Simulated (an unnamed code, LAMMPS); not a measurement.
# Aqueous K+ and formate, 1.1 mol of salt per kg of water at 300 K (152 atoms): cost and accuracy of settings

Aim: see how far forces, energy, pressure and gap of aqueous K+ and formate, 1.1 mol of salt per kg of water at 300 K (152 atoms) move when the settings change, and what each change costs. A setting counts as converged where the r.m.s. difference of forces stays under 1 % of the r.m.s. force.

Calculated with the unnamed code; Kohn-Sham DFT, PBE+D4, PAW (set soft_2), plane waves.

### 1. The structure

The cell holds 152 atoms: 51 O, 1 C, 99 H and 1 K. Its edges and angles: a = 11.521 Å, b = 11.521 Å, c = 11.521 Å, α = 90.0°, β = 90.0°, γ = 90.0°. 49 H2O, 1 K+, 1 formate placed at random, at 1.05 g/cm³; overlaps pushed apart, then 10 ps at 420 K with Joung-Cheatham ions (J. Phys. Chem. B 112, 9020 (2008)); MMFF94 bonds, angles, torsions, charges and radii (Halgren, J. Comput. Chem. 17, 490 (1996)) in harmonic and 12-6 forms; SPC/E water (Berendsen, Grigera and Straatsma, J. Phys. Chem. 91, 6269 (1987)). Snapshot after 20 ps at 300 K and fixed volume.

Limits known from the start: The network of contacts between molecules at the start is that of the classical potential that made the cell, and needn't be the one that DFT or experiment would give. The density was typed from a rule of thumb and may lie off the real one at this temperature. Sampling is at Γ alone, for a cell whose shortest periodic width is 12 Å.

### 2. The classical run that made the cell

A classical potential makes the cell.

This step: classical MD, Joung-Cheatham ions (J. Phys. Chem. B 112, 9020 (2008)); MMFF94 bonds, angles, torsions, charges and radii (Halgren, J. Comput. Chem. 17, 490 (1996)) in harmonic and 12-6 forms; SPC/E water (Berendsen, Grigera and Straatsma, J. Phys. Chem. 91, 6269 (1987)) (LAMMPS 22 Jul 2025 - Update 4).

File in.lmp:

```
# aqueous K+ and formate, 1.1 mol of salt per kg of water
units real
atom_style full
boundary p p p
bond_style harmonic
angle_style harmonic
dihedral_style opls
improper_style harmonic
special_bonds lj 0 0 0.5 coul 0 0 0.75
read_data data.lmp
neigh_modify delay 0 every 1 check yes one 4000
comm_modify cutoff 12.0
timestep 0.5
thermo_style custom step time temp pe press density
thermo_modify norm yes
# push overlapping molecules apart
pair_style soft 2.6
pair_coeff * * 0.0
variable a equal ramp(1,60)
fix ad all adapt 1 pair soft a * * v_a
velocity all create 420 521897 mom yes dist gaussian
fix lim all nve/limit 0.03
fix lan all langevin 420 420 50 521898 zero yes
thermo 1000
run 3000 post no
unfix ad
pair_style lj/cut/coul/long 9.0
pair_modify mix arithmetic tail yes
pair_coeff 1 1 0.0763 3.0960   # O
pair_coeff 2 2 0.0678 3.4070   # C
pair_coeff 3 3 0.0216 2.5400   # H
pair_coeff 4 4 0.1553 3.1660   # O
pair_coeff 5 5 0.0000 1.0000   # H
pair_coeff 6 6 0.4297 2.8384   # K
# [... 19 lines left out ...]
compute msd all msd com yes
thermo 5000
fix md all nvt temp 300 300 100
run 20000 post no
print "== T300: mean square displacement over the hold $(c_msd[4]:%.2f) A^2"
unfix md
uncompute msd
write_dump all custom T300.dump id type xs ys zs modify sort id
```

Run with:

```
$ lmp -in in.lmp -log none -nocite
```

Numbers of over 12 decimals in the logs are rounded to 6 here.

What it wrote:

```text
LAMMPS (22 Jul 2025 - Update 4)
Reading data file ...
  orthogonal box = (0 0 0) to (11.52054 11.52054 11.52054)
  152 atoms
  orthogonal box = (0 0 0) to (11.52054 11.52054 11.52054)
  101 bonds
  52 angles
  1 impropers
   Step          Time           Temp          PotEng         Press         Density
         0   0              420            0.23695255     9912.6272      1.0500012
      1000   500            366.45745      0.86023522     37416.832      1.0500012
      2000   1000           408.86125      0.84036174     37821.341      1.0500012
      3000   1500           387.91327      0.84034077     53722.737      1.0500012
[... 29 lines left out ...]
   Step          Time           Temp          PotEng         Press         Density
[... 4 lines left out ...]
   Step          Time           Temp          PotEng         Press         Density
[... 2 lines left out ...]
     25000   24000          294.88541     -4.860559       1033.8578      1.0500012
     30000   29000          296.48636     -4.8190085      1923.9697      1.0500012
     35000   34000          293.49853     -4.8283772     -333.60335      1.0500012
     37000   36000          312.56682     -4.7576113     -87.783621      1.0500012
== T300: mean square displacement over the hold 24.79 A^2
```

The input also reads data.lmp (atoms, bonds and types; not printed here).

### 3. Plane-wave single point

This run is the reference for what follows, at a cutoff of 420 eV.

File input.yaml:

```yaml
crystal:
  lattice:
    - [11.52054, 0.0, 0.0]
    - [0.0, 11.52054, 0.0]
    - [0.0, 0.0, 11.52054]
  atoms:
    - { symbol: O, position: [0.48777, 0.03022, 0.12805] }
    - { symbol: C, position: [0.52463, 0.9512, 0.05967] }
    - { symbol: O, position: [0.61623, 0.93447, 0.00431] }
    - { symbol: H, position: [0.44929, 0.89038, 0.03532] }
    - { symbol: O, position: [0.82298, 0.58953, 0.9846] }
    - { symbol: H, position: [0.77254, 0.53348, 0.02759] }
    - { symbol: H, position: [0.80529, 0.58516, 0.89973] }
    - { symbol: O, position: [0.29783, 0.55328, 0.87874] }
    - { symbol: H, position: [0.21734, 0.52568, 0.86157] }
    - { symbol: H, position: [0.32677, 0.60115, 0.81237] }
    - { symbol: O, position: [0.16932, 0.45058, 0.37577] }
    - { symbol: H, position: [0.16944, 0.37042, 0.34247] }
    - { symbol: H, position: [0.1029, 0.49558, 0.34263] }
    - { symbol: O, position: [0.75736, 0.11093, 0.98978] }
    - { symbol: H, position: [0.83828, 0.08537, 0.00802] }
    - { symbol: H, position: [0.70193, 0.04666, 0.00798] }
    - { symbol: O, position: [0.3968, 0.25393, 0.76421] }
    - { symbol: H, position: [0.42382, 0.17256, 0.75069] }
    - { symbol: H, position: [0.31545, 0.25274, 0.79448] }
    - { symbol: O, position: [0.43365, 0.81428, 0.33978] }
    - { symbol: H, position: [0.46248, 0.89457, 0.35581] }
    - { symbol: H, position: [0.50072, 0.7592, 0.33838] }
    - { symbol: O, position: [0.35383, 0.49774, 0.13097] }
    - { symbol: H, position: [0.33166, 0.48327, 0.0483] }
    - { symbol: H, position: [0.29304, 0.54659, 0.16909] }
    - { symbol: O, position: [0.06469, 0.10351, 0.84338] }
    - { symbol: H, position: [0.14434, 0.13396, 0.85959] }
    - { symbol: H, position: [0.0071, 0.16811, 0.8501] }
    - { symbol: O, position: [0.73925, 0.57164, 0.74851] }
    - { symbol: H, position: [0.78722, 0.54789, 0.68018] }
    - { symbol: H, position: [0.67161, 0.51782, 0.75648] }
    - { symbol: O, position: [0.61655, 0.81103, 0.81364] }
    [... 114 atom lines left out ...]
    - { symbol: H, position: [0.3459, 0.77991, 0.67517] }
    - { symbol: H, position: [0.45577, 0.79003, 0.76416] }
    - { symbol: O, position: [0.28638, 0.87982, 0.58612] }
    - { symbol: H, position: [0.26455, 0.9596, 0.55982] }
    - { symbol: H, position: [0.23211, 0.8219, 0.55099] }
    - { symbol: K, position: [0.40337, 0.24715, 0.48389] }
kpoints:
  mp_grid: { grid: [1, 1, 1] }
hamiltonian:
  xc: pbe
  dispersion: d4
scf:
  occupations: { method: gaussian, width: 0.05 }
output:
  forces: true
  stress: true
  populations: intrinsic
  dos:
    method: { smearing: { sigma: 0.08 } }
    de: 0.1
    projected: { site_lists: { C: [C], H: [H], K: [K], O: [O] } }
  eigenvalues: true
  write_density: true
  write_potential: true
  volumetric_format: npy
```

Run with:

```
$ dft run input.yaml --threads 4 --pin off --max-ram 8192MiB --backend cpu --events-out ev --progress --plain --runs-dir out
```

What it wrote:

```text
Engine: dft, x86_64-unknown-linux-gnu
Pseudopotentials: kind: paw
Pseudopotential: O, paw, valence charge 6, recommended cutoff 420 eV (normal), O.paw
Pseudopotential: C, paw, valence charge 4, recommended cutoff 420 eV (normal), C.paw
Pseudopotential: H, paw, valence charge 1, recommended cutoff 420 eV (normal), H.paw
Pseudopotential: K, paw, valence charge 9, recommended cutoff 420 eV (normal), K.paw
[... 5 lines on functional and potentials left out ...]
Crystal: 152 atoms, lattice volume = 1529.039 Å³
Basis set: ecut = 420 eV, 29855 PW (Γ), exchange–correlation on 160×160×160 points (8 copies of the dense FFT grid, shifted against one another)
Bands: 361, of which v1, the nominal top of the filled ones, is band 209 counted from 1 (208 counted from 0)
Symmetry: 1 space group operations
Space group: P1 (ITA 1), of the structure as read, at distance tolerance 1.2e-4 Å
k-points: 1
[... 9 lines on functional and potentials left out ...]
Initial density: superposition of atomic densities (neutral atoms: chi_scale 0, normalization atom), corrected by the library's trained network
Initial wavefunctions: pseudopotential atomic-orbital guess
Functional: x = pbe(κ = 0.804, μ = 0.219515), c = pbe(β = 0.066725)
SCF iter   1: F=—  HF=-32323.743674 eV  |F-HF|=—  |Δ(HF+E_count)|=         —  Δρ=3.16e-3  dr2=2.27e-1  ethr=1.77e-3  ⟨swp⟩=6.0  Hψ=1681  notcnv=0  defer=69
preconditioner: auto → Resta (q_TF=auto, 2.198 Å⁻¹)  ε∞=2.2  [insulator: Δε(μ)=4.309 eV  Ē_g=17.687 eV  σ=0.050 eV  W_gap=1.00  n_scr=256 (ndim 8)  ℏωp=19.4 eV  f_vac=0.270  D(μ)=0.00/eV (n_scr^D=0)  ε∞_Penn≈2.2]
SCF iter   2: F=—  HF=-32323.638263 eV  |F-HF|=—  |Δ(HF+E_count)|=   1.05e-1  Δρ=1.53e-3  dr2=4.28e-2  ethr=5.43e-5  ⟨swp⟩=2.0  Hψ=527  notcnv=0  defer=144
SCF iter   3: F=—  HF=-32323.609157 eV  |F-HF|=—  |Δ(HF+E_count)|=   2.91e-2  Δρ=6.56e-4  dr2=1.08e-2  ethr=1.02e-5  ⟨swp⟩=2.0  Hψ=379  notcnv=0  defer=144
SCF iter   4: F=—  HF=-32323.605643 eV  |F-HF|=—  |Δ(HF+E_count)|=   3.51e-3  Δρ=2.44e-4  dr2=1.03e-3  ethr=2.58e-6  ⟨swp⟩=2.0  Hψ=424  notcnv=0  defer=144
SCF iter   5: F=—  HF=-32323.605592 eV  |F-HF|=—  |Δ(HF+E_count)|=   5.16e-5  Δρ=1.14e-4  dr2=1.87e-4  ethr=2.45e-7  ⟨swp⟩=2.0  Hψ=425  notcnv=0  defer=144
SCF iter   6: F=—  HF=-32323.605565 eV  |F-HF|=—  |Δ(HF+E_count)|=   2.64e-5  Δρ=6.67e-5  dr2=5.93e-5  ethr=4.47e-8  ⟨swp⟩=3.0  Hψ=474  notcnv=0  defer=144
SCF iter   7: F=—  HF=-32323.605333 eV  |F-HF|=—  |Δ(HF+E_count)|=   2.32e-4  Δρ=1.69e-5  dr2=3.60e-6  ethr=1.42e-8  ⟨swp⟩=3.0  Hψ=570  notcnv=0  defer=144
SCF iter   8: F=—  HF=-32323.605334 eV  |F-HF|=—  |Δ(HF+E_count)|=   7.71e-7  Δρ=8.56e-6  dr2=9.77e-7  ethr=8.61e-10  ⟨swp⟩=3.0  Hψ=476  notcnv=0  defer=144
SCF iter   9: F=-32323.605334 eV  HF=-32323.605334 eV  |F-HF|=1.07e-8  |Δ(HF+E_count)|=   3.21e-8  Δρ=1.96e-6  dr2=5.09e-8  ethr=2.39e-11  ⟨swp⟩=17.0  Hψ=3273  notcnv=0
SCF 1 converged in 9 iterations: F = -32323.605334 eV  dr2 = 5.09e-8
  greatest PAW one-centre occupation: 0.987 electrons in one spin orbital (limit 2), on the K atom at site 151 (counted from 0), in its partial waves of l = 0
WARN: The input density's exchange-correlation potential varies sharply where the density is thin. Do not read a vacuum level from v_tot or v_xc, or from such a field of the output density. On a cell that repeats whose density bears no net charge and no dipole along the vacuum's axis use v_es (v_loc + v_h of the components); [...]
SCF converged after 9 iterations
Free energy (F): -32323.605334 eV
Harris-Foulkes:  -32323.605334 eV  (|F-HF|=1.07e-8)
Internal energy: -32323.605334 eV  (E = F + TS)
E sigma→0 (E₀):  -32323.605334 eV
Fermi energy:    0.034165 eV
--- Per-component energies (eV) ---
  E_band       = -3997.948213
  E_kinetic    = 10603.363362
  E_local      = -33645.850394  (includes V_loc(G=0)·N_el)
  E_nonlocal   = 2659.053607
  E_hartree    = 12222.052090
  E_xc         = -4785.875551
  E_vxc        = -6106.286031  (∫ρ·V_xc dr)
  E_paw        = -9021.775663  (= ΣΔE_a)
  E_vpaw       = -1952.353256  (= ΣTr[D̂ρ^β])
  E_aug_tail   = 0.013239  (compensation charges beyond the density's cutoff)
  E_ewald      = -10349.798899
  E_disp       = -4.787126  (pairwise vdW)
  E_smearing   = -0.000000  (= −TS)
  E_closure    = 0.000000  (closes the sum)
  Σ components = -32323.605334   (vs F -32323.605334, Δ=0.00e0)
--- Forces (eV/Å), atoms counted from 1 ---
  atom   1  O      2.22576211    -0.52313621    -0.47303289
  atom   2  C     -4.16285372    -0.95380330    -0.18588730
  atom   3  O      0.45251308     0.79456864     1.02106091
  atom   4  H      0.81105143     0.09906613     0.30349554
  atom   5  O     -0.23413006    -0.51181840    -0.43530032
  atom   6  H      0.22956124     0.37706738    -0.46410026
  atom   7  H     -0.22546469    -0.61668970     0.38992592
  atom   8  O      0.20811236     0.34738586    -0.49835499
  atom   9  H      0.36716245     0.28061871    -0.30119626
  atom  10  H     -0.45377015    -0.37081012     0.33455313
  atom  11  O     -0.41197533     0.06920657    -0.35585344
  atom  12  H     -0.28109820     0.82380081    -0.18472339
  atom  13  H      0.65520738    -0.99358044     0.33716920
  atom  14  O      0.47291838     0.50167929     0.23476543
[...]
atom 151  H      0.28569944     1.03496326    -0.09740022
  atom 152  K      0.10879705    -0.09844136     0.48397498
  max |Σ_I F_I| component: 1.04e-4 eV/Å
--- Stress (GPa, compression-positive) ---
       -2.441464      -0.091102       0.333025
       -0.091102      -2.606293      -0.170146
        0.333025      -0.170146      -1.553673
  P = ⅓ Tr σ = -2.2005 GPa (-22.005 kbar)
--- Band table (eV) ---
  k-point 0: bands = ["-29.0883", "-23.6822", "-21.8968", "-21.6065", [... 345 levels ...], "11.0197", "11.0574", "11.0939", "11.1115", "11.1413", "11.2050", "11.2414", "11.2646", "11.3058", "11.3419", "11.3977", "11.4257"]
--- intrinsic populations: 152 sites ---
  site symbol       q [e]
     0      O      6.4840
     1      C      3.5986
     2      O      6.4680
[...]
151      K      8.1504
  spilling = 0.000000 (of n_electrons = 418.000000)
```

It took 16 s on 4 threads of Intel Xeon Platinum 8488C (Sapphire Rapids), shared host; peak memory 1.9 GiB.

The program notes that the exchange-correlation potential is rough where the density is thin.

The run gave:

| Quantity | Value |
| --- | --- |
| free energy | -32323.6053 eV |
| free energy per atom | -212.6553 eV/atom |
| SCF cycles | 9 |
| pressure | -2.2 GPa |
| r.m.s. force component | 0.5777 eV/Å |
| longest force | 4.275 eV/Å |
| Fermi energy | 0.03416 eV |
| gap (highest filled to lowest empty level) | 4.206 eV |

The r.m.s. force component of 0.58 eV/Å and the pressure of -2.2 GPa set the scale for the differences below.

### 4. Cutoff 350 eV

A lower cutoff means fewer plane waves; the question is what that does to the forces. It goes from 420 to 350 eV.

input.yaml, the sections that differ from step 3:

```yaml
output:
  forces: true
  stress: true
  populations: true
  dos:
    method: { smearing: { sigma: 0.15 } }
    de: 0.1
    projected: { site_lists: { C: [C], H: [H], K: [K], O: [O] } }
  eigenvalues: true
basis:
  ecutwfc: "350 eV"
# crystal, kpoints, hamiltonian, scf: as in step 3
```

What it wrote:

```text
Warning: basis.ecutwfc = 350 eV is below the records' recommended 420 eV, and the density's cutoff is lower with it unless basis.ecutrho_ratio is high enough to keep the records' density cutoff: compare with a run at a higher cutoff
[...]
Crystal: 152 atoms, lattice volume = 1529.039 Å³
Basis set: ecut = 350 eV, 22743 PW (Γ), exchange–correlation on 144×144×144 points (8 copies of the dense FFT grid, shifted against one another)
Bands: 361, of which v1, the nominal top of the filled ones, is band 209 counted from 1 (208 counted from 0)
Symmetry: 1 space group operations
[...]
k-points: 1
[...]
SCF iter   1: F=—  HF=-32317.941780 eV  |F-HF|=—  |Δ(HF+E_count)|=         —  Δρ=5.57e-3  dr2=2.67e-1  ethr=1.77e-3  ⟨swp⟩=5.0  Hψ=1484  notcnv=0  defer=141
[...]
SCF iter   8: F=—  HF=-32317.834659 eV  |F-HF|=—  |Δ(HF+E_count)|=   2.52e-7  Δρ=8.33e-6  dr2=8.66e-7  ethr=1.37e-9  ⟨swp⟩=3.0  Hψ=476  notcnv=0  defer=144
SCF iter   9: F=-32317.834660 eV  HF=-32317.834660 eV  |F-HF|=3.03e-8  |Δ(HF+E_count)|=   2.14e-7  Δρ=2.22e-6  dr2=7.42e-8  ethr=2.39e-11  ⟨swp⟩=13.0  Hψ=2637  notcnv=0
SCF 1 converged in 9 iterations: F = -32317.834660 eV  dr2 = 7.42e-8
[...]
SCF converged after 9 iterations
Free energy (F): -32317.834660 eV
[...]
Internal energy: -32317.834660 eV  (E = F + TS)
E sigma→0 (E₀):  -32317.834660 eV
Fermi energy:    0.030255 eV
[...]
Σ components = -32317.834660   (vs F -32317.834660, Δ=0.00e0)
--- Forces (eV/Å), atoms counted from 1 ---
  atom   1  O      2.18620090    -0.46092814    -0.43703545
  atom   2  C     -4.16834964    -0.96800135    -0.18604631
  atom   3  O      0.52486139     0.78518139     0.98477177
  atom   4  H      0.77644314     0.06944547     0.29322929
[...]
atom 152  K      0.10894713    -0.09857295     0.48467838
  max |Σ_I F_I| component: 7.29e-5 eV/Å
--- Stress (GPa, compression-positive) ---
       -2.359099      -0.073451       0.336709
       -0.073451      -2.527023      -0.159885
        0.336709      -0.159885      -1.485932
  P = ⅓ Tr σ = -2.1240 GPa (-21.240 kbar)
--- Band table (eV) ---
[...]
--- Löwdin populations: 152 sites ---
  site symbol       q [e]
     0      O      6.4365
     1      C      3.5331
     2      O      6.4164
[...]
151      K      8.1521
  spilling = 0.010599 (of n_electrons = 418.000000)
```

Wall time 13 s (4 threads); peak memory 1.6 GiB.

The program notes that the cutoff lies under the one recommended for these potentials.

Forces differ from the reference by 11 meV/Å r.m.s., 1.9 % of their size, over a tolerance of 1 %; the energy by +38 meV/atom, the pressure by +0.076 GPa and the gap by -0.0091 eV.

(Continued in part 2 of 3.)

[Logs are printed without paths, hosts, clocks, repeated set-up lines and the standing remarks that a program may print on its own settings, such as how far it seeks lower states.]

[Hosts, paths, dates, database ids (printed as entryN), source tags and the programs' standing remarks are cut or masked in the printed files.]

[The MMFF94 radii named for the starting cell were scaled by 0.96; in molecules described by MMFF94, hydrogen bound to N, O or S took a small fixed 12-6 site in their place.]
